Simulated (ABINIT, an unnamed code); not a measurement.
## Tm: heat capacity C_V against temperature, fitted and tested on a withheld row

System: Tm, 2 Tm in the cell, space group P6_3/mmc. Cell as run: a = 3.543, b = 3.543, c = 5.532 Å, angles 90.0, 90.0, 120.0°, 2 atoms.

Method: DFT PBE, scalar-relativistic, plane waves, PseudoDojo norm-conserving, 4f in core pseudopotentials (ABINIT 10.8.3). Settings shared by all rows: cutoff 21 Ha, 9×9×6 k-mesh, nonlocal form Legendre, Gaussian occupations, smearing width 0.01 Ha, 3×3×2 q-mesh, DOS mesh 15×15×8. The files freeze the 4f shell of Tm into the core, so its moment is left out. The base run prints -2.7 GPa, mostly the error of a finite basis; the relaxation, with a smoothed and higher cutoff, had brought the cell to rest. An error of this size shows a cutoff that is short for these files. These are harmonic frequencies at zero temperature: anharmonic shifts and linewidths and thermal expansion are left out. Spin-orbit coupling is left out, which can matter for the heavy elements here. The 4f electrons are frozen in the core as for a trivalent ion, so their moments and any magnetic order are left out. Electron-phonon sums were run after this but are left out, since no second program bore their λ out within 30 %; a λ that a log prints is not taken as a result. The cutoff lies under the value recommended for these files.

Harmonic thermodynamic functions per atom, summed over the density of states scaled to three modes an atom; melting is ignored.

The table, with one value held back:

```csv
temperature (K),heat capacity C_V (J/mol-atom/K)
0,0.00
50,16.33
100,22.26
200,?
300,24.62
400,24.76
500,24.83
600,24.86
700,24.88
800,24.90
900,24.91
1000,24.91
```

**Question.** Fit the rows given and predict the heat capacity C_V at temperature = 200 K.

**Law.** At high temperature the harmonic heat capacity approaches 3R as C_V = 3R (1 − Θ²/20T² + b/T⁴), a parabola in 1/T², with Θ the second-moment Debye temperature. Only rows above 0.85 × 3R are used. In symbols, C_V = c0 + c1 w + c2 w², w = 10⁴/T², with heat capacity C_V in J/mol-atom/K.

**Fit.** Least squares on 9 rows gives c0 = 24.943, c1 = -2.9309 and c2 = 0.24793.

```csv
temperature (K),w,computed,fit,computed − fit
100,1,22.26,22.260,0.000
300,0.11111,24.62,24.620,0.000
400,0.0625,24.76,24.761,-0.001
500,0.04,24.83,24.826,0.004
600,0.027778,24.86,24.862,-0.002
700,0.020408,24.88,24.883,-0.003
800,0.015625,24.90,24.897,0.003
900,0.012346,24.91,24.907,0.003
1000,0.01,24.91,24.914,-0.004
```

The intercept, 24.94, stands against 3R = 24.94 J/(mol K). From the linear term, Θ = √(−20 × 10⁴ c1 / c0) = 153 K.

**Prediction.** At temperature = 200 K, w = 0.25, so the law predicts 24.226 J/mol-atom/K. The computed value is 24.23 J/mol-atom/K, within one unit of its last digit of the prediction. The row lies between fitted rows, so this is an interpolation. The miss is of the size of the rounding of the printed values.

Measured cost of this study's runs, whether or not they are used above (ABINIT, PBE, Tm, 2 atoms, k-mesh 9×9×6, cutoff 21 Ha), on shared hosts:

| run | q-mesh | hardware | wall time |
| --- | --- | --- | --- |
| single point | – | 4 MPI ranks of Arm Neoverse V2 | 15 s |
| phonons by linear response | 3×3×2 | 4 MPI ranks of Arm Neoverse V2 | 21 min |
| phonon density of states | 3×3×2 | 1 thread of Arm Neoverse V2 | 0.55 s |

Each time is that of one step. Some steps read the files of earlier runs, which need not all be listed here.

[Host names and launcher messages were left out of these logs when they were recorded.]

[Logs are printed without paths, hosts, clocks, repeated set-up lines and the standing remarks that a program may print on its own settings, such as how far it seeks lower states.]

[Hosts, paths, dates, database ids (printed as entryN), source tags and the programs' standing remarks are cut or masked in the printed files.]
